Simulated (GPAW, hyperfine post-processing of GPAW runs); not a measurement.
# Reading the 1H spectrum of MnHO2

Calculated values: DFT, revPBE+U, plane-wave PAW, GPAW setups, collinear spin, scalar-relativistic (GPAW), contact and point-dipole shifts scaled to 330 K with Θ = 0 K (a pure Curie law); spin-only moments, above the ordering temperature.

```cif
data_structure
_symmetry_space_group_name_H-M 'P 1'
_symmetry_Int_Tables_number 1
_cell_length_a 2.8930
_cell_length_b 4.4405
_cell_length_c 5.2371
_cell_angle_alpha 90.000
_cell_angle_beta 90.000
_cell_angle_gamma 90.000
_cell_volume 67.28
loop_
_atom_site_label
_atom_site_type_symbol
_atom_site_fract_x
_atom_site_fract_y
_atom_site_fract_z
_atom_site_occupancy
Mn1 Mn 0.00000 0.76738 0.01039 1
Mn2 Mn 0.50000 0.23261 0.51040 1
O3 O 0.00000 0.50387 0.63590 1
O4 O 0.00000 0.98340 0.38336 1
O5 O 0.50000 0.01658 0.88338 1
O6 O 0.50000 0.49616 0.13588 1
H7 H 0.00000 0.70066 0.52484 1
H8 H 0.50000 0.29934 0.02483 1
```

1H MAS at 11.7 T (498.2 MHz), 62.5 kHz, 330 K; contact and dipolar shift alone, no orbital or quadrupolar part; lines under 1.5 % of the strongest are left out. Lines of the NMR spectrum (strongest = 100):

```
position (ppm)  intensity
        -351.9        3.2
        -226.5        8.5
        -101.0         20
          24.5         37
         149.9         54
         275.4         60
         400.9         48
         526.3         47
         651.8         59
         777.2         60
         902.7         64
        1028.2         89
        1153.6        100
        1279.1        100
        1404.6         83
        1530.0         71
        1655.5         53
        1780.9         54
        1906.4         57
        2031.9         64
        2157.3         51
        2282.8         31
        2408.3         15
        2533.7        5.9
        2659.2        2.0
```

Q: Find the isotropic shifts among the lines and assign them to the H sites.

Sidebands are spaced by 125 ppm (the spinning rate over the resonance of 498.2 MHz). An isotropic line need not be the tallest: it is the area-weighted centre of its own family of sidebands, and the one that stays put when the rate is changed. Isotropic shifts: 1154 ppm for atom 7 and the 1 atom equivalent to it (3 Mn through links of 93° (1) and 109° (2)), reduced anisotropy -1313 ppm.

Run time: 40 s on 4 MPI ranks of Arm Neoverse V2, shared host (GPAW, SCF, revPBE+U, spin-polarised, MnHO2, 8 atoms, k-mesh 7×4×4, cutoff 500 eV).

[Logs are printed without paths, hosts, clocks, repeated set-up lines and the standing remarks that a program may print on its own settings, such as how far it seeks lower states.]

[Hosts, paths, dates, database ids (printed as entryN), source tags and the programs' standing remarks are cut or masked in the printed files.]
